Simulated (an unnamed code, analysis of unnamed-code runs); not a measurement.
**AlN (P6_3mc): Cr_Al, q = 0**

Aim: the structure, spin and electronic states of Cr_Al in AlN (P6_3mc) with charge 0. The model is a cell of 96 host atoms with 1 Al taken out and 1 Cr put in.

Main program and level: unnamed code; plane-wave PAW DFT, PBEsol; relaxation and single points of a defect supercell.

### Step 1. Starting point

The cell holds 96 atoms: 47 Al, 48 N and 1 Cr. Its edges and angles: a = 10.787 Å, b = 10.787 Å, c = 9.967 Å, α = 90.0°, β = 90.0°, γ = 120.0°. It derives from AlN (space group P6_3mc). Nearest the centre at fractional (0.667, 0.667, 0.498): Cr77 at 0.00 Å, N82 at 1.89 Å, N83 at 1.89 Å, N84 at 1.89 Å, N92 at 1.90 Å, Al86 at 3.07 Å, Al73 at 3.07 Å, Al74 at 3.07 Å.

Screening for the image-charge correction: ε∞ = (4.50, 4.50, 4.73), ε0 = (8.21, 8.21, 9.77), from a response run on this crystal (DFPT, PBEsol) at that run's own cell.

The cell's shortest repeat is 10.0 Å.

Spin is on, and the cell's moment is fixed at 3 μB.

### Step 2. Geometry, PBEsol

Each atom starts 0.05 Å or so off its site in a random direction: a symmetric start keeps its symmetry, and would miss off-centre moves and Jahn–Teller distortions. Forces are taken at the zone centre alone. The moment is locked at 3 μB to get this spin state; other moments, where tried, are runs of their own.

q0_M3.relax_smeared/input.yaml

```yaml
crystal:
  lattice:
    - [9.3414479, 5.39328746, 0.0]
    - [-9.3414479, 5.39328746, 0.0]
    - [0.0, 0.0, 9.9670572]
  atoms:
    - { symbol: Al, position: [0.0, 0.16666667, 0.24849975] }
    - { symbol: Al, position: [0.16666667, 0.0, 0.24849975] }
    - { symbol: Al, position: [0.33333333, 0.33333333, 0.24849975] }
    - { symbol: Al, position: [0.0, 0.33333333, 0.49849975] }
    - { symbol: Al, position: [0.16666667, 0.16666667, 0.49849975] }
    - { symbol: Al, position: [0.33333333, 0.0, 0.49849975] }
    - { symbol: "N", position: [0.0, 0.33333333, 0.18950025] }
    - { symbol: "N", position: [0.16666667, 0.16666667, 0.18950025] }
    - { symbol: "N", position: [0.33333333, 0.0, 0.18950025] }
    - { symbol: "N", position: [0.0, 0.16666667, 0.43950025] }
    - { symbol: "N", position: [0.16666667, 0.0, 0.43950025] }
    - { symbol: "N", position: [0.33333333, 0.33333333, 0.43950025] }
    - { symbol: Al, position: [0.0, 0.16666667, 0.74849975] }
    - { symbol: Al, position: [0.16666667, 0.0, 0.74849975] }
    - { symbol: Al, position: [0.33333333, 0.33333333, 0.74849975] }
    - { symbol: Al, position: [0.0, 0.33333333, 0.99849975] }
    - { symbol: Al, position: [0.16666667, 0.16666667, 0.99849975] }
    - { symbol: Al, position: [0.33333333, 0.0, 0.99849975] }
    - { symbol: "N", position: [0.0, 0.33333333, 0.68950025] }
    - { symbol: "N", position: [0.16666667, 0.16666667, 0.68950025] }
    - { symbol: "N", position: [0.33333333, 0.0, 0.68950025] }
    - { symbol: "N", position: [0.0, 0.16666667, 0.93950025] }
    - { symbol: "N", position: [0.16666667, 0.0, 0.93950025] }
    - { symbol: "N", position: [0.33333333, 0.33333333, 0.93950025] }
    - { symbol: Al, position: [0.0, 0.66666667, 0.24849975] }
    - { symbol: Al, position: [0.16666667, 0.5, 0.24849975] }
    - { symbol: Al, position: [0.33333333, 0.83333333, 0.24849975] }
    - { symbol: Al, position: [0.0, 0.83333333, 0.49849975] }
    - { symbol: Al, position: [0.16666667, 0.66666667, 0.49849975] }
    - { symbol: Al, position: [0.33333333, 0.5, 0.49849975] }
    - { symbol: "N", position: [0.0, 0.83333333, 0.18950025] }
    - { symbol: "N", position: [0.16666667, 0.66666667, 0.18950025] }
    - { symbol: "N", position: [0.33333333, 0.5, 0.18950025] }
    - { symbol: "N", position: [0.0, 0.66666667, 0.43950025] }
    - { symbol: "N", position: [0.16666667, 0.5, 0.43950025] }
    - { symbol: "N", position: [0.33333333, 0.83333333, 0.43950025] }
    - { symbol: Al, position: [0.0, 0.66666667, 0.74849975] }
    - { symbol: Al, position: [0.16666667, 0.5, 0.74849975] }
    - { symbol: Al, position: [0.33333333, 0.83333333, 0.74849975] }
    - { symbol: Al, position: [0.0, 0.83333333, 0.99849975] }
    - { symbol: Al, position: [0.16666667, 0.66666667, 0.99849975] }
    - { symbol: Al, position: [0.33333333, 0.5, 0.99849975] }
    - { symbol: "N", position: [0.0, 0.83333333, 0.68950025] }
    - { symbol: "N", position: [0.16666667, 0.66666667, 0.68950025] }
    - { symbol: "N", position: [0.33333333, 0.5, 0.68950025] }
    - { symbol: "N", position: [0.0, 0.66666667, 0.93950025] }
    - { symbol: "N", position: [0.16666667, 0.5, 0.93950025] }
    - { symbol: "N", position: [0.33333333, 0.83333333, 0.93950025] }
    - { symbol: Al, position: [0.5, 0.16666667, 0.24849975] }
    - { symbol: Al, position: [0.66666667, 0.0, 0.24849975] }
    - { symbol: Al, position: [0.83333333, 0.33333333, 0.24849975] }
    - { symbol: Al, position: [0.5, 0.33333333, 0.49849975] }
    - { symbol: Al, position: [0.66666667, 0.16666667, 0.49849975] }
    - { symbol: Al, position: [0.83333333, 0.0, 0.49849975] }
    - { symbol: "N", position: [0.5, 0.33333333, 0.18950025] }
    - { symbol: "N", position: [0.66666667, 0.16666667, 0.18950025] }
    - { symbol: "N", position: [0.83333333, 0.0, 0.18950025] }
    - { symbol: "N", position: [0.5, 0.16666667, 0.43950025] }
    - { symbol: "N", position: [0.66666667, 0.0, 0.43950025] }
    - { symbol: "N", position: [0.83333333, 0.33333333, 0.43950025] }
    - { symbol: Al, position: [0.5, 0.16666667, 0.74849975] }
    - { symbol: Al, position: [0.66666667, 0.0, 0.74849975] }
    - { symbol: Al, position: [0.83333333, 0.33333333, 0.74849975] }
    - { symbol: Al, position: [0.5, 0.33333333, 0.99849975] }
    - { symbol: Al, position: [0.66666667, 0.16666667, 0.99849975] }
    - { symbol: Al, position: [0.83333333, 0.0, 0.99849975] }
    - { symbol: "N", position: [0.5, 0.33333333, 0.68950025] }
    - { symbol: "N", position: [0.66666667, 0.16666667, 0.68950025] }
    - { symbol: "N", position: [0.83333333, 0.0, 0.68950025] }
    - { symbol: "N", position: [0.5, 0.16666667, 0.93950025] }
    - { symbol: "N", position: [0.66666667, 0.0, 0.93950025] }
    - { symbol: "N", position: [0.83333333, 0.33333333, 0.93950025] }
    - { symbol: Al, position: [0.5, 0.66666667, 0.24849975] }
    - { symbol: Al, position: [0.66666667, 0.5, 0.24849975] }
    - { symbol: Al, position: [0.83333333, 0.83333333, 0.24849975] }
    - { symbol: Al, position: [0.5, 0.83333333, 0.49849975] }
    - { symbol: Cr, position: [0.66666667, 0.66666667, 0.49849975], spin: 3.0 }
    - { symbol: Al, position: [0.83333333, 0.5, 0.49849975] }
    - { symbol: "N", position: [0.5, 0.83333333, 0.18950025] }
    - { symbol: "N", position: [0.66666667, 0.66666667, 0.18950025] }
    - { symbol: "N", position: [0.83333333, 0.5, 0.18950025] }
    - { symbol: "N", position: [0.5, 0.66666667, 0.43950025] }
    - { symbol: "N", position: [0.66666667, 0.5, 0.43950025] }
    - { symbol: "N", position: [0.83333333, 0.83333333, 0.43950025] }
    - { symbol: Al, position: [0.5, 0.66666667, 0.74849975] }
    - { symbol: Al, position: [0.66666667, 0.5, 0.74849975] }
    - { symbol: Al, position: [0.83333333, 0.83333333, 0.74849975] }
    - { symbol: Al, position: [0.5, 0.83333333, 0.99849975] }
    - { symbol: Al, position: [0.66666667, 0.66666667, 0.99849975] }
    - { symbol: Al, position: [0.83333333, 0.5, 0.99849975] }
    - { symbol: "N", position: [0.5, 0.83333333, 0.68950025] }
    - { symbol: "N", position: [0.66666667, 0.66666667, 0.68950025] }
    - { symbol: "N", position: [0.83333333, 0.5, 0.68950025] }
    - { symbol: "N", position: [0.5, 0.66666667, 0.93950025] }
    - { symbol: "N", position: [0.66666667, 0.5, 0.93950025] }
    - { symbol: "N", position: [0.83333333, 0.83333333, 0.93950025] }
  host:
    repeats: [2, 2, 2]
    atoms:
      - { symbol: Al, position: [0.0, 0.33333333, 0.4969995] }
      - { symbol: Al, position: [0.33333333, 0.0, 0.4969995] }
      # ... 10 more atoms of the perfect host
basis:
  ecutwfc: 420
  xc_grid: 2
hamiltonian:
  xc: pbesol
kpoints:
  mp_grid: { grid: [1, 1, 1] }
magnetization:
  spin_polarized: true
  initial_magnetization: 3
  spin_locking: { lock_magnetization: hard }
scf:
  occupations: { method: fermi_dirac, width: 0.01 }
  max_iter: 60
output:
  forces: true
  charged_corrections:
    epsilon: [4.5, 4.5, 4.73]
    static_epsilon: [8.21, 8.21, 9.77]
    defect_position: [0.666667, 0.666667, 0.4985]
relax:
  f_tol: 0.01
  max_steps: 80
  random_displacement: { amplitude: 0.05, seed: 7 }
checkpoint:
  write: "../q0_M3.relax_smeared.run"
  compress: false
  write_wavefunctions: true
  write_every: 100000
```

Started as:

```console
> dft run input.yaml --threads 4 --pin off --max-ram 7536MiB --backend cpu --events-out ev --progress --plain --runs-dir out
```

Numbers of over 12 decimals in the logs are rounded to 6 here.

What it wrote:

```text
[... repeated set-up lines and file paths are left out, and long positions are rounded to six places ...]
Engine: dft, x86_64-unknown-linux-gnu
Pseudopotentials: kind: paw
Pseudopotential: Al, paw, valence charge 3, recommended cutoff 420 eV (normal), Al.paw
Pseudopotential: N, paw, valence charge 5, recommended cutoff 420 eV (normal), N.paw
Pseudopotential: Cr, paw, valence charge 14, recommended cutoff 420 eV (normal), Cr.paw
Functional definition: PBEsol
  exchange = pbesol_x
  correlation = pbesol_c
Crystal: 96 atoms, lattice volume = 1004.303 Å³
Basis set: ecut = 420 eV, 19593 PW (Γ), exchange–correlation on 150×150×144 points (8 copies of the dense FFT grid, shifted against one another)
Bands: 295, of which v1, the nominal top of the filled ones, is band 198 counted from 1 (197 counted from 0)
Symmetry: 1 space group operations
k-points: 1
Non-local potential: Al, projectors of the file, l = 0: 2, l = 1: 2, l = 2: 1
Non-local potential: N, projectors of the file, l = 0: 2, l = 1: 2, l = 2: 1
Non-local potential: Cr, projectors of the file, l = 0: 3, l = 1: 2, l = 2: 3, l = 3: 1
PAW form: soft (Blöchl's): semilocal exchange-correlation on the pseudo side does not see the compensation charge
PAW frozen core: Al, regenerated for the run's functional, and the local potential with it (the file was generated under x = pbe(κ = 0.804, μ = 0.219515), c = pbe(β = 0.066725))
PAW frozen core: N, regenerated for the run's functional, and the local potential with it (the file was generated under x = pbe(κ = 0.804, μ = 0.219515), c = pbe(β = 0.066725))
PAW frozen core: Cr, regenerated for the run's functional, and the local potential with it (the file was generated under x = pbe(κ = 0.804, μ = 0.219515), c = pbe(β = 0.066725))
PAW one-centre angular grid: Al, 110 points (default); XC on 64 Gauss nodes
PAW one-centre angular grid: N, 110 points (default); XC on 64 Gauss nodes
PAW one-centre angular grid: Cr, 590 points (default); XC on 64 Gauss nodes
Initial density: superposition of atomic densities (chi_scale 0.1, normalization cell, long waves kept (reshape's long-wave potential 0.28 eV rms))
Starting moments: Σ|m| = 3 μB on 1 of 96 sites
Initial wavefunctions: pseudopotential atomic-orbital guess
Functional: x = pbesol(κ = 0.804, μ = 0.123457), c = pbesol(β = 0.046)
SCF iter   1: F=—  HF=-46367.793278 eV  |F-HF|=—  |Δ(HF+E_count)|=         —  Δρ=6.51e-2 (↑6.51e-2 ↓6.51e-2)  dr2=2.11e2  dr2_m=3.02e-1  M=3.000 μB ∫|m|=3.207 μB  β_m=0.30  ethr=3.10e-3  ⟨swp⟩=6.0  Hψ=2538  notcnv=0  defer=38
preconditioner: auto → Resta (q_TF=auto, 2.335 Å⁻¹)  ε∞=3.8  [insulator: Δε(μ)=0.044 eV  Ē_g=13.872 eV  σ=0.010 eV  W_gap=0.80  n_scr=216 (ndim 8)  ℏωp=23.1 eV  f_vac=0.000  D(μ)=17.84/eV (n_scr^D=94)  ε∞_Penn≈3.8]
spin=Collinear: Resta preconditioning applied to the charge; magnetization (m = ρ↑ − ρ↓) channel mixes plain (no charge-response kernel on spin).
SCF iter   2: F=—  HF=-46319.160482 eV  |F-HF|=—  |Δ(HF+E_count)|=    4.86e1  Δρ=3.22e-2 (↑3.20e-2 ↓3.22e-2)  dr2=5.17e1  dr2_m=1.86e-1  M=3.000 μB ∫|m|=3.155 μB  β_m=0.43  ethr=3.10e-3  ⟨swp⟩=2.0  Hψ=1082  notcnv=0  defer=178
SCF iter   3: F=—  HF=-46304.737388 eV  |F-HF|=—  |Δ(HF+E_count)|=    1.44e1  Δρ=1.52e-2 (↑1.52e-2 ↓1.40e-2)  dr2=4.84e0  dr2_m=1.19e-1  M=3.000 μB ∫|m|=3.192 μB  β_m=0.65  ethr=3.10e-3  ⟨swp⟩=3.0  Hψ=830  notcnv=0  defer=178
SCF iter   4: F=—  HF=-46303.931563 eV  |F-HF|=—  |Δ(HF+E_count)|=   8.06e-1  Δρ=1.07e-2 (↑1.07e-2 ↓4.24e-3)  dr2=1.38e0  dr2_m=1.84e-1  M=3.000 μB ∫|m|=3.192 μB  β_m=0.55  ethr=1.22e-3  ⟨swp⟩=2.5  Hψ=1096  notcnv=0  defer=178
SCF iter   5: F=—  HF=-46303.778162 eV  |F-HF|=—  |Δ(HF+E_count)|=   1.53e-1  Δρ=2.24e-3 (↑2.24e-3 ↓1.41e-3)  dr2=1.43e-1  dr2_m=5.25e-3  M=3.000 μB ∫|m|=3.199 μB  β_m=0.61  ethr=3.49e-4  ⟨swp⟩=3.0  Hψ=831  notcnv=0  defer=178
SCF iter   6: F=—  HF=-46303.776246 eV  |F-HF|=—  |Δ(HF+E_count)|=   1.92e-3  Δρ=1.64e-3 (↑1.64e-3 ↓8.10e-4)  dr2=5.42e-2  dr2_m=3.91e-3  M=3.000 μB ∫|m|=3.216 μB  β_m=0.63  ethr=3.63e-5  ⟨swp⟩=2.5  Hψ=960  notcnv=0  defer=178
SCF iter   7: F=—  HF=-46303.776722 eV  |F-HF|=—  |Δ(HF+E_count)|=   4.76e-4  Δρ=6.81e-4 (↑6.81e-4 ↓4.30e-4)  dr2=9.93e-3  dr2_m=4.64e-4  M=3.000 μB ∫|m|=3.210 μB  β_m=0.64  ethr=1.37e-5  ⟨swp⟩=3.5  Hψ=840  notcnv=0  defer=178
SCF iter   8: F=—  HF=-46303.775553 eV  |F-HF|=—  |Δ(HF+E_count)|=   1.17e-3  Δρ=2.78e-4 (↑2.78e-4 ↓1.12e-4)  dr2=8.88e-4  dr2_m=1.51e-4  M=3.000 μB ∫|m|=3.212 μB  β_m=0.73  ethr=2.52e-6  ⟨swp⟩=2.5  Hψ=959  notcnv=0  defer=178
SCF iter   9: F=—  HF=-46303.776559 eV  |F-HF|=—  |Δ(HF+E_count)|=   1.01e-3  Δρ=1.14e-4 (↑1.14e-4 ↓5.23e-5)  dr2=1.39e-4  dr2_m=2.63e-5  M=3.000 μB ∫|m|=3.212 μB  β_m=0.72  ethr=2.25e-7  ⟨swp⟩=2.0  Hψ=904  notcnv=0  defer=178
SCF iter  10: F=—  HF=-46303.776556 eV  |F-HF|=—  |Δ(HF+E_count)|=   3.29e-6  Δρ=3.85e-5 (↑3.85e-5 ↓1.36e-5)  dr2=1.50e-5  dr2_m=2.97e-6  M=3.000 μB ∫|m|=3.211 μB  β_m=0.80  ethr=3.51e-8  ⟨swp⟩=2.0  Hψ=807  notcnv=0  defer=178
SCF iter  11: F=—  HF=-46303.776558 eV  |F-HF|=—  |Δ(HF+E_count)|=   2.19e-6  Δρ=2.09e-5 (↑2.09e-5 ↓5.58e-6)  dr2=2.75e-6  dr2_m=1.02e-6  M=3.000 μB ∫|m|=3.211 μB  β_m=0.90  ethr=6.33e-10  ⟨swp⟩=3.5  Hψ=1389  notcnv=0
[...]
relax step   5: F+E_penalty+E_count = -46306.43997761 eV  Δ(F+E_penalty+E_count) = -1.613e-2 eV  max|allowed force component| = 7.692e-2 eV/Å  Δτ_max = 0.0180 Å  (7 SCF iters, dr2 threshold 3.00e-6 eV, accepted)
relax step   6: F+E_penalty+E_count = -46306.44170233 eV  Δ(F+E_penalty+E_count) = -1.725e-3 eV  max|allowed force component| = 2.073e-2 eV/Å  Δτ_max = 0.0111 Å  (6 SCF iters, dr2 threshold 3.70e-7 eV, accepted)
relax step   7: F+E_penalty+E_count = -46306.44165120 eV  Δ(F+E_penalty+E_count) = +5.113e-5 eV  max|allowed force component| = 5.877e-2 eV/Å  Δτ_max = 0.0126 Å  (9 SCF iters, rejected (line search))
relax step   8: F+E_penalty+E_count = -46306.44170239 eV  Δ(F+E_penalty+E_count) = -6.430e-8 eV  max|allowed force component| = 2.061e-2 eV/Å  Δτ_max = 0.0000 Å  (9 SCF iters, accepted)
relax step   9: F+E_penalty+E_count = -46306.44168918 eV  Δ(F+E_penalty+E_count) = +1.321e-5 eV  max|allowed force component| = 5.274e-2 eV/Å  Δτ_max = 0.0119 Å  (9 SCF iters, rejected (line search))
relax step  10: F+E_penalty+E_count = -46306.44194481 eV  Δ(F+E_penalty+E_count) = -2.424e-4 eV  max|allowed force component| = 6.134e-3 eV/Å  Δτ_max = 0.0058 Å  (8 SCF iters, accepted)
relax step  11: F+E_penalty+E_count = -46306.44198111 eV  Δ(F+E_penalty+E_count) = -3.630e-5 eV  max|allowed force component| = 1.310e-2 eV/Å  Δτ_max = 0.0035 Å  (8 SCF iters, accepted)
relax step  12: F+E_penalty+E_count = -46306.43387741 eV  Δ(F+E_penalty+E_count) = +8.104e-3 eV  max|allowed force component| = 2.749e-1 eV/Å  Δτ_max = 0.0213 Å  (10 SCF iters, rejected (line search))
relax step  13: F+E_penalty+E_count = -46306.44201428 eV  Δ(F+E_penalty+E_count) = -3.316e-5 eV  max|allowed force component| = 9.175e-3 eV/Å  Δτ_max = 0.0025 Å  (9 SCF iters, accepted)
[...]
relax step  14: F+E_penalty+E_count = -46306.44204615 eV  Δ(F+E_penalty+E_count) = -3.188e-5 eV  max|allowed force component| = 2.941e-3 eV/Å  Δτ_max = 0.0037 Å  (8 SCF iters, accepted)
NSCF: frozen V_eff on 1 k-points
the band table was solved once a step of the walk had ended and its energy, with any forces and stress, was formed, with the checks that follow a solve (2715 applications of the Hamiltonian). They found nothing against the state; [...]
SCF converged after 8 iterations
Stability checked in part: among states of this total moment the steps that led to this state did not find it unstable. No probe was made; neither looks for a lower state of another moment (fixed_total_moment; see scf.lower_state_search)
Magnetization: 3.0000 μB (199.0000 up, 196.0000 down)
Absolute magnetization: 3.2503 μB (∫|ρ↑−ρ↓|, with the PAW one-centre terms)
Spin contamination: 0.0362 ħ² per cell (⟨S²⟩ above its minimum at these occupations)
Per-site moments (μB) at R_I (Å): [(3.3379778935723905e-5, 0.779784), (1.0179305829670708e-5, 0.780006), (5.341549697543173e-5, 0.779883), [... 93 left out ...]
Free energy (F): -46306.442046 eV
Harris-Foulkes:  -46306.442046 eV  (|F-HF|=4.92e-8)
Internal energy: -46306.442032 eV  (E = F + TS)
E sigma→0 (E₀):  -46306.442039 eV
Entropy (-TS):   -0.000014 eV (-0.000 meV/atom)
Fermi energy:    9.782919 (↑ 9.782919, ↓ 8.999511) eV
--- Per-component energies (eV) ---
  E_band       = 423.076360
  E_kinetic    = 7937.761653
  E_local      = -13353.623985  (includes V_loc(G=0)·N_el)
  E_nonlocal   = 2743.830569
  E_hartree    = 4876.725827
  E_xc         = -4929.494315
  E_vxc        = -5302.953591  (∫ρ·V_xc dr)
  E_paw        = -28445.925968  (= ΣΔE_a)
  E_vpaw       = -1355.395385  (= ΣTr[D̂ρ^β])
  E_aug_tail   = 0.004915  (compensation charges beyond the density's cutoff)
  E_ewald      = -15138.129004
  E_core_change = 2.408277  (= ΣΔE_core)
  E_smearing   = -0.000014  (= −TS)
  E_closure    = 0.000000  (closes the sum)
  Σ components = -46306.442046   (vs F -46306.442046, Δ=0.00e0)
--- Forces (eV/Å), atoms counted from 1 ---
  atom   1  Al    -0.00031075     0.00022560     0.00018359
  atom   2  Al    -0.00017704     0.00044853     0.00031497
  [... 70 atoms left out ...]
  atom  73  Al    -0.00073132    -0.00078745     0.00099794
  [... 1 atom left out ...]
  atom  75  Al     0.00032460     0.00047979    -0.00107470
  [... 1 atom left out ...]
  atom  77  Cr    -0.00184026     0.00294185     0.00061101
  [... 4 atoms left out ...]
  atom  82  N     -0.00172022    -0.00184216    -0.00109588
  atom  83  N      0.00170795    -0.00094423    -0.00208139
  atom  84  N      0.00228468     0.00090410     0.00084951
  atom  85  Al    -0.00000860     0.00017583     0.00004253
  atom  86  Al     0.00013767    -0.00071477    -0.00090089
  atom  87  Al    -0.00071552     0.00027367    -0.00018519
  [... 4 atoms left out ...]
  atom  92  N     -0.00194952    -0.00076375    -0.00017198
  [... 4 atoms left out ...]
  max |Σ_I F_I| component: 2.38e-4 eV/Å
--- Band table (eV) ---
  k-point 0 ↑: bands = ["-63.4667", "-35.1123", "-34.8948", "-34.8828", [... 287 left out ...] "17.3016", "17.3492", "17.3796", "17.5814"]
  k-point 0 ↓: bands = ["-60.7931", "-32.7211", "-32.1983", "-32.1144", [... 287 left out ...] "17.3213", "17.3601", "17.3933", "17.6203"]
--- Relaxed structure (14 steps of the walk, 11 accepted, 0 SCFs on fresh bases) ---
  F+E_penalty+E_count = -46306.44204615 eV   max|allowed force component| = 2.941e-3 eV/Å
  atoms:
    - { symbol: Al, position: [1.0090214276614606e-5, 0.166406, 0.248530] }
    - { symbol: Al, position: [0.167055, -0.000443, 0.248741] }
    [... 70 atoms left out ...]
    - { symbol: Al, position: [0.497872, 0.665452, 0.248141] }
    [... 1 atom left out ...]
    - { symbol: Al, position: [0.835483, 0.834280, 0.248175] }
    [... 1 atom left out ...]
    - { symbol: Cr, position: [0.666693, 0.667394, 0.493671] }
    [... 4 atoms left out ...]
    - { symbol: N, position: [0.490830, 0.663390, 0.438944] }
    - { symbol: N, position: [0.666614, 0.495545, 0.437589] }
    - { symbol: N, position: [0.842551, 0.839337, 0.438971] }
    - { symbol: Al, position: [0.498729, 0.665809, 0.747903] }
    - { symbol: Al, position: [0.666673, 0.499920, 0.747574] }
    - { symbol: Al, position: [0.834653, 0.833790, 0.747919] }
    [... 4 atoms left out ...]
    - { symbol: N, position: [0.666716, 0.667555, 0.689811] }
    [... 4 atoms left out ...]
```

It took 71 s on 4 threads of AMD EPYC 9R45, shared host; peak memory 2 GiB.

Relaxation path:

```csv
step,energy less that of the first step (eV),largest force component (eV/Å)
1,0.0000,2.0257
2,-1.9215,1.0645
3,-2.3928,1.8817
4,-2.6473,0.2191
5,-2.6634,0.0769
6,-2.6651,0.0207
7,-2.6651,0.0588
8,-2.6651,0.0206
9,-2.6651,0.0527
10,-2.6654,0.0061
11,-2.6654,0.0131
12,-2.6573,0.2749
13,-2.6655,0.0092
14,-2.6655,0.0029
```

Relaxation steps 7, 9, 12 were tried and not accepted.

The atoms that moved most (Å, from the sites as typed, ahead of the random displacement, the mean shift of all atoms taken out):

```csv
atom,dx,dy,dz,length
N84,0.026,0.084,-0.005,0.088
N82,-0.059,-0.065,-0.005,0.088
Cr77,-0.010,0.006,-0.048,0.049
N83,0.037,-0.022,-0.019,0.047
Al28,0.022,0.020,0.011,0.032
Al30,-0.006,-0.029,0.011,0.032
N80,-0.004,0.003,0.025,0.025
Al75,0.008,0.019,-0.003,0.020
```

The largest force component ends at 0.0029 eV/Å, within the tolerance of 0.01 eV/Å. The energy fell by 2.67 eV, counted from the randomly displaced start.

Neighbours of Cr77 at the end:

```csv
atom,distance (Å)
N83,1.936
N82,1.953
N84,1.954
N92,1.955
N80,3.007
Al75,3.044
Al73,3.044
Al74,3.059
Al86,3.109
Al85,3.110
Al87,3.110
Al76,3.119
Al54,3.119
```

[end of part 1 of 2]

[Logs are printed without paths, hosts, clocks, repeated set-up lines and the standing remarks that a program may print on its own settings, such as how far it seeks lower states.]

[Hosts, paths, dates, database ids (printed as entryN), source tags and the programs' standing remarks are cut or masked in the printed files.]

[A defect's name tells the site on which it was built; relaxed atoms can leave that site.]

[For some hosts the program warned that the k-mesh of the response run may be too coarse for force constants and the static dielectric constant; such warnings are not shown here.]
